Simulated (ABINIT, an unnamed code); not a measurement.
# P2Ru (Pnnm): G0W0 with ABINIT, start to end

Aim: the G0W0 gap of P2Ru (Pnnm) on LDA, step by step.

Program: ABINIT 10.8.3. Level of theory: LDA and many-body steps on it, plane waves. Results are calculated unless marked as measured.

## (1) Set-up

The structure is orthorhombic, space group Pnnm (No. 58). Conventional cell: a = 5.117 Å, b = 5.891 Å, c = 2.871 Å, α = 90.00°, β = 90.00°, γ = 90.00°. Nearest to P lie 1 P at 2.23 Å and 3 Ru at 2.35 to 2.37 Å. Ru has 6 P at 2.35 to 2.37 Å nearest. Farther neighbours are not listed.

The cell and positions come from the Crystallography Open Database and are kept as given unless a step says otherwise.

## (2) Ground state

This step: ABINIT 10.8.3; DFT, LDA, plane waves, norm-conserving pseudopotentials.

The ground-state density comes first.

The input, run.abi:

```
acell 3*1.0 Angstrom
rprim 
  5.116900000000 0.000000000000 0.000000000000
  0.000000000000 5.891500000000 0.000000000000
  0.000000000000 0.000000000000 2.870900000000
ntypat 2
znucl 15 44
natom 6
typat 1 1 1 1 2 2
xred 
  0.161700000000 0.372700000000 0.000000000000
  0.838300000000 0.627300000000 0.000000000000
  0.661700000000 0.127300000000 0.500000000000
  0.338300000000 0.872700000000 0.500000000000
  0.000000000000 0.000000000000 0.000000000000
  0.500000000000 0.500000000000 0.500000000000
pp_dirpath "pseudos"
pseudos "P.upf, Ru.upf"
ecut 40
ngkpt 4 4 8
nshiftk 1
shiftk 0 0 0
kptopt 1
chksymbreak 0
nband 33
occopt 1
tolvrs 1e-10
nstep 60
prtwf 0
optforces 0
optstress 0
indata_prefix "in"
outdata_prefix "out"
tmpdata_prefix "tmp"
```

Run with:

```
> OMP_NUM_THREADS=1 mpirun -n 16 abinit run.abi > log
```

Numbers of over 12 decimals in the logs are rounded to 6 here.

Output:

```text
.Version 10.8.3 of ABINIT. v10.8.2 released Aug 2026.

 Symmetries : space group Pn n m (# 58); Bravais oP (primitive ortho.)
================================================================================
 Values of the parameters that define the memory need of the present run
     intxc =       0    ionmov =       0      iscf =       7    lmnmax =       6
     lnmax =       6     mgfft =      64  mpssoang =       3    mqgrid =    3170
     natom =       6  nloc_mem =       1    nspden =       1   nspinor =       1
    nsppol =       1      nsym =       8    n1xccc =    2501    ntypat =       2
    occopt =       1   xclevel =       1
-    mband =          33        mffmem =           1         mkmem =           3
       mpw =        7082          nfft =      122880          nkpt =          45
================================================================================
  Rough estimation (10% accuracy) of disk space for files :
================================================================================

--------------------------------------------------------------------------------
------------- Echo of variables that govern the present computation ------------
--------------------------------------------------------------------------------
 -outvars: echo values of preprocessed input variables --------
            acell      1.8897261259E+00  1.8897261259E+00  1.8897261259E+00 Bohr

      chksymbreak           0
             ecut      4.00000000E+01 Hartree
-          fftalg         312

              ixc       -1012
              kpt      0.00000000E+00  0.00000000E+00  0.00000000E+00
                       2.50000000E-01  0.00000000E+00  0.00000000E+00
                       5.00000000E-01  0.00000000E+00  0.00000000E+00
                       0.00000000E+00  2.50000000E-01  0.00000000E+00
                       2.50000000E-01  2.50000000E-01  0.00000000E+00
                       5.00000000E-01  2.50000000E-01  0.00000000E+00
                       0.00000000E+00  5.00000000E-01  0.00000000E+00
                       2.50000000E-01  5.00000000E-01  0.00000000E+00
                       5.00000000E-01  5.00000000E-01  0.00000000E+00
   [... 34 further rows ...]
                       2.50000000E-01  5.00000000E-01  5.00000000E-01
                       5.00000000E-01  5.00000000E-01  5.00000000E-01
         kptrlatt        4    0    0      0    4    0      0    0    8
          kptrlen      3.86781585E+01
P           mkmem           3
            natom           6
            nband          33
            ngfft          60      64      32
             nkpt          45
            nstep          60
             nsym           8
           ntypat           2
              occ      2.000000  2.000000  2.000000  2.000000  2.000000  2.000000
                       2.000000  2.000000  2.000000  2.000000  2.000000  2.000000
                       2.000000  2.000000  2.000000  2.000000  2.000000  2.000000
                       2.000000  2.000000  2.000000  2.000000  2.000000  2.000000
                       2.000000  2.000000  0.000000  0.000000  0.000000  0.000000
[...]
optforces           0
        optstress           0
            prtwf           0
            rprim      5.1169000000E+00  0.0000000000E+00  0.0000000000E+00
[...]
spgroup          58

           tolvrs      1.00000000E-10

             xred      1.6170000000E-01  3.7270000000E-01  0.0000000000E+00
[...]
znucl       15.00000   44.00000

================================================================================

 chkinp: Checking input parameters for consistency.

================================================================================
== DATASET  1 ==================================================================
-   mpi_nproc: 16, omp_nthreads: 1 (-1 if OMP is not activated)

--- !DatasetInfo
iteration_state: {dtset: 1, }
dimensions: {natom: 6, nkpt: 45, mband: 33, nsppol: 1, nspinor: 1, nspden: 1, mpw: 7082, }
cutoff_energies: {ecut:  40.0, pawecutdg:  -1.0, }
electrons: {nelect:   5.20000000E+01, charge:   0.00000000E+00, occopt:   1.00000000E+00, tsmear:   1.00000000E-02, }

 Real(R)+Recip(G) space primitive vectors, cartesian coordinates (Bohr,Bohr^-1):
 R(1)=  9.6695396  0.0000000  0.0000000  G(1)=  0.1034175  0.0000000  0.0000000
 R(2)=  0.0000000 11.1333215  0.0000000  G(2)=  0.0000000  0.0898205  0.0000000
 R(3)=  0.0000000  0.0000000  5.4252147  G(3)=  0.0000000  0.0000000  0.1843245
 Unit cell volume ucvol=  5.8404657E+02 bohr^3
 Angles (23,13,12)=  9.00000000E+01  9.00000000E+01  9.00000000E+01 degrees

 getcut: wavevector=  0.0000  0.0000  0.0000  ngfft=  60  64  32
         ecut(hartree)=     40.000   => boxcut(ratio)=   2.01911

--- Pseudopotential description ------------------------------------------------
- P Generated using ONCVPSP code by D. R. Hamann
- 15.00000   5.00000  180309                  znucl, zion, pspdat
12 -1012 2 -1 1298                            pspcod,pspxc,lmax,lloc,mmax
     nproj     2     2     2
  pspatm : epsatm=    7.03163270
         --- l  ekb(1:nproj) -->
[...]
pspatm: atomic psp has been read  and splines computed

- Ru Generated using ONCVPSP code by D. R. Hamann
- 44.00000  16.00000  180309                  znucl, zion, pspdat
12 -1012 2 -1 1548                            pspcod,pspxc,lmax,lloc,mmax
     nproj     2     2     2
  pspatm : epsatm=   20.30498890
         --- l  ekb(1:nproj) -->
[...]
pspatm: atomic psp has been read  and splines computed

   3.57429845E+03                                ecore*ucvol(ha*bohr**3)
--------------------------------------------------------------------------------

_setup2: Arith. and geom. avg. npw (full set) are    7057.367    7057.361

================================================================================

--- !BeginCycle
iteration_state: {dtset: 1, }
solver: {iscf: 7, nstep: 60, nline: 4, wfoptalg: 0, }
tolerances: {tolvrs: 1.00E-10, }

     iter   Etot(hartree)      deltaE(h)  residm     vres2
 ETOT  1  -229.69447762610    -2.297E+02 9.023E-02 1.502E+03
 ETOT  2  -228.20661090500     1.488E+00 6.776E-02 1.113E+04
 ETOT  3  -230.20997366728    -2.003E+00 7.383E-03 1.758E+02
 ETOT  4  -230.24010816391    -3.013E-02 5.804E-03 2.348E+00
 ETOT  5  -230.24037744924    -2.693E-04 1.028E-03 9.686E-01
 ETOT  6  -230.24052638893    -1.489E-04 8.248E-04 2.054E-02
 ETOT  7  -230.24053100110    -4.612E-06 5.496E-04 2.063E-04
 ETOT  8  -230.24053102460    -2.350E-08 1.286E-03 3.393E-05
 ETOT  9  -230.24053102955    -4.951E-09 7.647E-04 4.250E-07
 ETOT 10  -230.24053102962    -6.821E-11 1.466E-03 2.076E-09
 ETOT 11  -230.24053102962    -2.984E-12 6.276E-04 3.102E-10
 ETOT 12  -230.24053102962     4.064E-12 1.011E-03 4.278E-13

 At SCF step   12       vres2   =  4.28E-13 < tolvrs=  1.00E-10 =>converged.

--- !ResultsGS
iteration_state: {dtset: 1, }
comment   : Summary of ground state results
lattice_vectors:
- [  9.6695396,   0.0000000,   0.0000000, ]
- [  0.0000000,  11.1333215,   0.0000000, ]
- [  0.0000000,   0.0000000,   5.4252147, ]
lattice_lengths: [   9.66954,   11.13332,    5.42521, ]
lattice_angles: [ 90.000,  90.000,  90.000, ] # degrees, (23, 13, 12)
lattice_volume:   5.8404657E+02
convergence: {deltae:  4.064E-12, res2:  4.278E-13, residm:  1.011E-03, diffor:  0.000E+00, }
etotal    :  -2.30240531E+02
entropy   :   0.00000000E+00
fermie    :   3.85960023E-01
cartesian_stress_tensor: null
pressure_GPa: null
xred      :
- [  1.6170E-01,   3.7270E-01,   0.0000E+00,  P]
- [  8.3830E-01,   6.2730E-01,   0.0000E+00,  P]
- [  6.6170E-01,   1.2730E-01,   5.0000E-01,  P]
- [  3.3830E-01,   8.7270E-01,   5.0000E-01,  P]
- [  0.0000E+00,   0.0000E+00,   0.0000E+00, Ru]
- [  5.0000E-01,   5.0000E-01,   5.0000E-01, Ru]
cartesian_forces: null
force_length_stats: {min: null, max: null, mean: null, }

 Integrated electronic density in atomic spheres:
 ------------------------------------------------
 Atom  Sphere_radius  Integrated_density
[...]
================================================================================

 ----iterations are completed or convergence reached----

 Mean square residual over all n,k,spin=   12.066E-07; max=  10.114E-04
 reduced coordinates (array xred) for    6 atoms
[...]
0.838300000000      0.627300000000      0.000000000000
       0.661700000000      0.127300000000      0.500000000000
       0.338300000000      0.872700000000      0.500000000000
       0.000000000000      0.000000000000      0.000000000000
       0.500000000000      0.500000000000      0.500000000000
 rms dE/dt=  0.0000E+00; max dE/dt=  0.0000E+00; dE/dt below (all hartree)
    1       0.000000000000      0.000000000000      0.000000000000
    2       0.000000000000      0.000000000000      0.000000000000
    3       0.000000000000      0.000000000000      0.000000000000
    4       0.000000000000      0.000000000000      0.000000000000
    5       0.000000000000      0.000000000000      0.000000000000
    6       0.000000000000      0.000000000000      0.000000000000

 cartesian coordinates (angstrom) at end:
    1      0.827403     2.195762     0.000000
    2      4.289497     3.695738     0.000000
    3      3.385853     0.749988     1.435450
    4      1.731047     5.141512     1.435450
    5      0.000000     0.000000     0.000000
    6      2.558450     2.945750     1.435450
 length scales=  1.889726125908  1.889726125908  1.889726125908 bohr
              =  1.000000000000  1.000000000000  1.000000000000 angstroms
 prteigrs : about to open file out_EIG
 Fermi (or HOMO) energy (hartree) =   0.38596   Average Vxc (hartree)=  -0.45214
 Eigenvalues (hartree) for nkpt=  45  k points:
 kpt#   1, nband= 33, wtk=  0.00781, kpt=  0.0000  0.0000  0.0000 (reduced coord)
  -2.26663   -2.26661   -1.17258   -1.17244   -1.16671   -1.16667   -1.16095   -1.16069
  -0.12940   -0.05983    0.02919    0.05055    0.14242    0.18296    0.20205    0.23405
   0.24857    0.27797    0.27806    0.30030    0.30917    0.31183    0.34143    0.35529
   0.36643    0.37620    0.44352    0.49904    0.51290    0.53157    0.55938    0.60069
   0.62831
 prteigrs : prtvol=0 or 1, do not print more k-points.

--- !EnergyTerms
iteration_state     : {dtset: 1, }
comment             : Components of total free energy in Hartree
kinetic             :  7.56357490508396E+01
hartree             :  5.42712203058023E+01
xc                  : -4.24696117696093E+01
Ewald energy        : -1.61580760231594E+02
psp_core            :  6.11988601609531E+00
local_psp           : -1.81502982930569E+02
non_local_psp       :  1.92859685294177E+01
total_energy        : -2.30240531029617E+02
total_energy_eV     : -6.26516401932669E+03
band_energy         : -1.53639148955567E+01

== END DATASET(S) ==============================================================
================================================================================

 -outvars: echo values of variables after computation  --------
           etotal     -2.3024053103E+02
            nband          33
             nkpt          45
          spgroup          58
 [... the other variables as echoed above ...]

 Calculation completed.
```

Wall time 28 s (16 MPI ranks of Arm Neoverse V2, shared host); peak memory 1.4 GiB.

Numbers from this step:

| Quantity | Value |
| --- | --- |
| total energy | -6265.1640 eV |
| gap | 0.4607 eV |
| k of the valence top | 0, 0.5, 0.5 |
| k of the conduction bottom | 0, 0, 0.25 |
| least direct gap | 0.9486 eV |

The gap is indirect, with the least direct gap 0.49 eV higher.

(Part 1 of 3 ends here.)

[Paths, hosts, dates, memory and timing lines, banners, echoed tables and standing remarks are left out of the program output.]

[Logs are printed without paths, hosts, clocks, repeated set-up lines and the standing remarks that a program may print on its own settings, such as how far it seeks lower states.]

[Runs of the session that timed out or met a known fault of the program may be left out.]

[Hosts, paths, dates, database ids (printed as entryN), source tags and the programs' standing remarks are cut or masked in the printed files.]

[G0W0 gaps are taken among the corrected bands and points alone; a level outside them can change the order at an edge.]

[Where the unnamed code stands beside ABINIT at settings called matched, ABINIT's density can come from a denser mesh and the files from another edition; pairs whose starting gaps differed by over 0.03 eV were left out, so agreement reads better than it is.]
